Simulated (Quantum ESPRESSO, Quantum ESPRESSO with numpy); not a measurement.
# Band extrema and thermoelectric coefficients of ZnCdS2, part 6 of 7

Aim: where do the bands of ZnCdS2 have their extrema, how heavy are electrons and holes, and what Seebeck coefficient follows?

Quantum ESPRESSO 7.5; DFT LDA, scalar-relativistic, plane waves, GBRV ultrasoft pseudopotentials.

So far, gap on the ground-state mesh (eV): step 2 (a first look on a coarse mesh) 1.03; step 3 (relaxing the structure) 1.27. The relaxed cell has a = 3.885, c = 6.461 Å (conventional setting).

**7. Effective masses**

The curvature is taken from levels at small steps around each extremum, in 13 directions and at two step lengths.

The input, bands.in:

```
&control
  verbosity = 'high'
   calculation = 'bands'
   prefix = 'x'
   outdir = './tmp'
   pseudo_dir = './pseudo'
/
&system
  nbnd = 32
   ibrav = 0
   nat = 4
   ntyp = 3
   ecutwfc = 45.0
   ecutrho = 270.0
   occupations = 'fixed'
/
&electrons
  diago_full_acc = .true.
  diago_thr_init = 1.0d-9
   conv_thr = 1.0d-12
   mixing_beta = 0.7
   electron_maxstep = 100
/
ATOMIC_SPECIES
 Zn     65.3800  Zn.upf
 Cd    112.4140  Cd.upf
 S      32.0600  S.upf
CELL_PARAMETERS angstrom
     3.884714198    0.000000000    0.000000000
    -1.942357099    3.364261182    0.000000000
     0.000000000    0.000000000    6.461391916
ATOMIC_POSITIONS crystal
 Zn     0.000000000   0.000000000   0.998975194
 Cd     0.333333333   0.666666667   0.508112944
 S      0.333333333   0.666666667   0.891995653
 S      0.000000000   0.000000000   0.352916208
K_POINTS crystal
 106
   0.000000000  0.000000000  0.000000000 1
   0.004946172 -0.002473086  0.000000000 1
   0.000000000  0.004283510  0.000000000 1
   0.000000000  0.000000000  0.008226900 1
   0.003497472  0.001280163  0.000000000 1
   0.003497472 -0.004777635  0.000000000 1
   0.003497472 -0.001748736  0.005817297 1
   0.003497472 -0.001748736 -0.005817297 1
      [... 98 more points cut here ...]
```

Command:

```bash
$ OMP_NUM_THREADS=1 mpirun -n 4 pw.x -nk 4 -in bands.in > bands.out
```

The program printed:

```text
[banner, memory and clock lines left out]
Program PWSCF v.7.5

     Atomic positions and unit cell read from directory:
     ./tmp/x.save/

     Message from routine setup:
     using ibrav=0 with symmetry is DISCOURAGED, use correct ibrav instead

     G-vector sticks info

     bravais-lattice index     =            0
     lattice parameter (alat)  =       7.3410  a.u.
     unit-cell volume          =     569.8643 (a.u.)^3
     number of atoms/cell      =            4
     number of atomic types    =            3
     number of electrons       =        44.00
     number of Kohn-Sham states=           32
     kinetic-energy cutoff     =      45.0000  Ry
     charge density cutoff     =     270.0000  Ry
     Exchange-correlation=  SLA  PZ   NOGX NOGC
                           (   1   1   0   0   0   0   0)

     celldm(1)=   7.341046  celldm(2)=   0.000000  celldm(3)=   0.000000
     celldm(4)=   0.000000  celldm(5)=   0.000000  celldm(6)=   0.000000

     crystal axes: (cart. coord. in units of alat)
               a(1) = (   1.000000   0.000000   0.000000 )
               a(2) = (  -0.500000   0.866025   0.000000 )
               a(3) = (   0.000000   0.000000   1.663286 )

     reciprocal axes: (cart. coord. in units 2 pi/alat)
               b(1) = (  1.000000  0.577350 -0.000000 )
               b(2) = (  0.000000  1.154701  0.000000 )
               b(3) = (  0.000000 -0.000000  0.601219 )

     PseudoPot. # 1 for Zn read from file:
     ./pseudo/Zn.upf
     Pseudo is Ultrasoft, Zval = 20.0
     Using radial grid of  943 points,  6 beta functions with:
                l(1) =   0
                l(2) =   0
                l(3) =   1
                l(4) =   1
                l(5) =   2
                l(6) =   2
     Q(r) pseudized with  8 coefficients,  rinner =    1.100   1.100   1.100
                                                       1.100   1.100

     PseudoPot. # 2 for Cd read from file:
     ./pseudo/Cd.upf
     Pseudo is Ultrasoft + core correction, Zval = 12.0
     Using radial grid of  889 points,  6 beta functions with:
                l(1) =   0
                l(2) =   0
                l(3) =   1
                l(4) =   1
                l(5) =   2
                l(6) =   2
     Q(r) pseudized with  6 coefficients,  rinner =    1.000   1.000   1.000
                                                       1.000   1.000

     PseudoPot. # 3 for S  read from file:
     ./pseudo/S.upf
     Pseudo is Ultrasoft + core correction, Zval =  6.0
     Using radial grid of  907 points,  6 beta functions with:
                l(1) =   0
                l(2) =   0
                l(3) =   1
                l(4) =   1
                l(5) =   2
                l(6) =   2
     Q(r) pseudized with  8 coefficients,  rinner =    1.300   1.300   1.300
                                                       1.300   1.300

     atomic species   valence    mass     pseudopotential
     Zn               20.00    65.38000     Zn( 1.00)
     Cd               12.00   112.41400     Cd( 1.00)
     S                 6.00    32.06000     S ( 1.00)

      6 Sym. Ops. (no inversion) found

   Cartesian axes

     site n.     atom                  positions (alat units)
         1        Zn     tau(   1) = (   0.0000000   0.0000000   1.6615818  )
         2        Cd     tau(   2) = (  -0.0000000   0.5773503   0.8451373  )
         3        S      tau(   3) = (  -0.0000000   0.5773503   1.4836442  )
         4        S      tau(   4) = (   0.0000000   0.0000000   0.5870007  )

   Crystallographic axes

     site n.     atom                  positions (cryst. coord.)
         1        Zn     tau(   1) = (  0.0000000  0.0000000  0.9989752  )
         2        Cd     tau(   2) = (  0.3333333  0.6666667  0.5081129  )
         3        S      tau(   3) = (  0.3333333  0.6666667  0.8919957  )
         4        S      tau(   4) = (  0.0000000  0.0000000  0.3529162  )

     number of k points=   106
                       cart. coord. in units 2pi/alat
        k(    1) = (   0.0000000   0.0000000   0.0000000), wk =   0.0188679
        k(    2) = (   0.0049462   0.0000000   0.0000000), wk =   0.0188679
        k(    3) = (   0.0000000   0.0049462   0.0000000), wk =   0.0188679
        k(    4) = (   0.0000000   0.0000000   0.0049462), wk =   0.0188679
        k(    5) = (   0.0034975   0.0034975   0.0000000), wk =   0.0188679
        k(    6) = (   0.0034975  -0.0034975   0.0000000), wk =   0.0188679
        [...]

                       cryst. coord.
        k(    1) = (   0.0000000   0.0000000   0.0000000), wk =   0.0188679
        k(    2) = (   0.0049462  -0.0024731   0.0000000), wk =   0.0188679
        k(    3) = (   0.0000000   0.0042835   0.0000000), wk =   0.0188679
        k(    4) = (   0.0000000   0.0000000   0.0082269), wk =   0.0188679
        k(    5) = (   0.0034975   0.0012802   0.0000000), wk =   0.0188679
        k(    6) = (   0.0034975  -0.0047776   0.0000000), wk =   0.0188679
        [...]

     Dense  grid:    42645 G-vectors     FFT dimensions: (  40,  40,  64)

     Smooth grid:    23297 G-vectors     FFT dimensions: (  32,  32,  54)

     Dynamical RAM for                 wfc:       1.42 MB

     Dynamical RAM for     wfc (w. buffer):       1.42 MB

     Dynamical RAM for           str. fact:       1.95 MB

     Dynamical RAM for           local pot:       0.00 MB

     Dynamical RAM for          nlocal pot:       3.19 MB

     Dynamical RAM for                qrad:       3.96 MB

     Dynamical RAM for          rho,v,vnew:       4.30 MB

     Dynamical RAM for           G-vectors:       2.62 MB

     Dynamical RAM for          h,s,v(r/c):       0.19 MB

     Dynamical RAM for          <psi|beta>:       0.04 MB

     Dynamical RAM for                 psi:       2.84 MB

     Dynamical RAM for                hpsi:       2.84 MB

     Dynamical RAM for                spsi:       2.84 MB

     Dynamical RAM for      wfcinit/wfcrot:       2.86 MB

     Dynamical RAM for           addusdens:      31.07 MB

     The potential is recalculated from file :
     ./tmp/x.save/charge-density

     negative rho (up, down):  2.003E-02 0.000E+00
     Starting wfcs are   30 randomized atomic wfcs +    2 random wfcs

     Band Structure Calculation
     Davidson diagonalization with overlap

     Computing kpt #:     1  of    27 on this pool

     Computing kpt #:     2  of    27 on this pool

     Computing kpt #:     3  of    27 on this pool

     Computing kpt #:     4  of    27 on this pool

     Computing kpt #:     5  of    27 on this pool

     Computing kpt #:     6  of    27 on this pool

     Computing kpt #:     7  of    27 on this pool

     Computing kpt #:     8  of    27 on this pool

     Computing kpt #:     9  of    27 on this pool

     Computing kpt #:    10  of    27 on this pool

     Computing kpt #:    11  of    27 on this pool

     Computing kpt #:    12  of    27 on this pool

     Computing kpt #:    13  of    27 on this pool

     Computing kpt #:    14  of    27 on this pool

     Computing kpt #:    15  of    27 on this pool

     Computing kpt #:    16  of    27 on this pool

[...]
Computing kpt #:    20  of    27 on this pool

     Computing kpt #:    21  of    27 on this pool

     Computing kpt #:    22  of    27 on this pool

     Computing kpt #:    23  of    27 on this pool

     Computing kpt #:    24  of    27 on this pool

     Computing kpt #:    25  of    27 on this pool

     Computing kpt #:    26  of    27 on this pool

     Computing kpt #:    27  of    27 on this pool

     ethr =  1.00E-09,  avg # of iterations = 55.7

     End of band structure calculation

          k = 0.0000 0.0000 0.0000 (  2925 PWs)   bands (ev):

  -117.7348 -72.3689 -72.3671 -72.3671  -6.5313  -5.6954  -1.2920  -1.2920
    -1.0764  -0.8201  -0.8201   0.0075   0.0075   0.4040   0.4095   0.4095
     1.2184   5.5806   5.5806   6.3945   6.6996   6.6996   7.9660   9.5208
    12.6885  12.6885  12.7967  14.3426  14.3426  15.0551  16.4892  16.4892

          k = 0.0049 0.0000 0.0000 (  2925 PWs)   bands (ev):

  -117.7348 -72.3689 -72.3671 -72.3671  -6.5312  -5.6953  -1.2920  -1.2920
    -1.0764  -0.8201  -0.8201   0.0075   0.0076   0.4036   0.4095   0.4100
     1.2186   5.5793   5.5803   6.3945   6.6979   6.6994   7.9677   9.5218
    12.6876  12.6889  12.7973  14.3418  14.3430  15.0545  16.4869  16.4887

          k = 0.0000 0.0049 0.0000 (  2925 PWs)   bands (ev):

  -117.7348 -72.3689 -72.3671 -72.3671  -6.5312  -5.6953  -1.2920  -1.2920
    -1.0764  -0.8201  -0.8201   0.0075   0.0076   0.4036   0.4095   0.4100
     1.2186   5.5793   5.5803   6.3945   6.6979   6.6994   7.9677   9.5218
    12.6876  12.6889  12.7973  14.3418  14.3430  15.0545  16.4869  16.4887

          k = 0.0000 0.0000 0.0049 (  2925 PWs)   bands (ev):

  -117.7348 -72.3688 -72.3671 -72.3671  -6.5312  -5.6955  -1.2920  -1.2920
    -1.0765  -0.8201  -0.8201   0.0075   0.0075   0.4033   0.4095   0.4095
     1.2198   5.5807   5.5807   6.3925   6.6994   6.6994   7.9678   9.5209
    12.6885  12.6885  12.7960  14.3421  14.3421  15.0544  16.4898  16.4898

     [... levels at further points cut ...]
          k = 0.0107-0.0107-0.0107 (  2921 PWs)   bands (ev):

  -117.7348 -72.3688 -72.3671 -72.3671  -6.5298  -5.6955  -1.2917  -1.2916
    -1.0767  -0.8203  -0.8201   0.0076   0.0078   0.3983   0.4095   0.4117
     1.2266   5.5693   5.5783   6.3846   6.6834   6.6975   7.9904   9.5302
    12.6805  12.6930  12.7991  14.3337  14.3437  15.0465  16.4719  16.4872

     XML data file, pseudopotentials, collected wavefunctions
```

Wall time 26 s (4 MPI ranks of Intel Xeon Platinum 8488C (Sapphire Rapids), shared host); peak memory 0.09 GiB.

This step gave:

* gap: 1.266 eV
* least direct gap at the extrema: 1.266 eV

Principal masses from central differences at 0.008 and 0.03 1/Å; none where several bands meet, where no mass tensor could be fitted or where the gap at the point is too small for a parabola; 0.04 and 0.08 1/Å away from Γ, extrapolated to zero step, since the plane-wave count jumps with k. Band extrema:

| band | point | k1 | k2 | k3 | valleys in the zone | degeneracy | E - E_VBM (eV) | direct gap there (eV) | m1 (m_e) | m2 (m_e) | m3 (m_e) | DOS mass of one valley (m_e) | conductivity mass (m_e) | non-parabolicity (1/eV) |
| --- | --- | --- | --- | --- | --- | --- | --- | --- | --- | --- | --- | --- | --- | --- |
| conduction | Γ | 0 | 0 | 0 | 1 | 1 | 1.266 | 1.266 | 0.132 | 0.141 | 0.141 | 0.138 | 0.138 | - |
| valence | Γ | 0 | 0 | 0 | 1 | 2 | 0 | 1.266 | - | - | - | - | - | - |

Cartesian directions of the cell. Directional masses, by row:

| band | point | branch from the edge | offset from the edge (eV) | m along 100 (m_e) | m along 010 (m_e) | m along 001 (m_e) | m along 110 (m_e) | m along 101 (m_e) | m along 011 (m_e) | m along 111 (m_e) |
| --- | --- | --- | --- | --- | --- | --- | --- | --- | --- | --- |
| conduction | Γ | 1 | 0 | 0.141 | 0.141 | 0.132 | 0.141 | 0.136 | 0.136 | 0.138 |
| valence | Γ | 1 | 0 | 1.61 | 1.62 | 1.65 | 1.61 | 1.63 | 1.58 | 1.66 |
| valence | Γ | 2 | 0 | 0.143 | 0.143 | 1.65 | 0.143 | 0.264 | 0.265 | 0.205 |

The band alignment (eV, zero at the valence-band maximum):

|  | energy (eV) |
| --- | --- |
| conduction Γ | 1.27 |
| valence Γ | 0.00 |
| valence Γ | 0.00 |

The refined gap is 1.266 eV, within a few meV of the value on the ground-state mesh.

**8. Transport from the interpolated bands**

Boltzmann transport with one relaxation time: doping only moves the chemical potential, and τ drops out of the Seebeck and Hall coefficients.

This step: DFT LDA, scalar-relativistic, plane waves, GBRV ultrasoft pseudopotentials (Quantum ESPRESSO with numpy post-processing).

Numbers from this step:

```yaml
hole_density_of_states_mass_at_300_k: 1.72 m_e, all valleys
electron_density_of_states_mass_at_300_k: 0.143 m_e, all valleys; rough where light
gap_used: 1.266 eV
```

(Part 6 of 7 ends here.)

[Launcher and loader lines and one remark on files are left out of these logs.]

[Logs are printed without paths, hosts, clocks, repeated set-up lines and the standing remarks that a program may print on its own settings, such as how far it seeks lower states.]

[Hosts, paths, dates, database ids (printed as entryN), source tags and the programs' standing remarks are cut or masked in the printed files.]
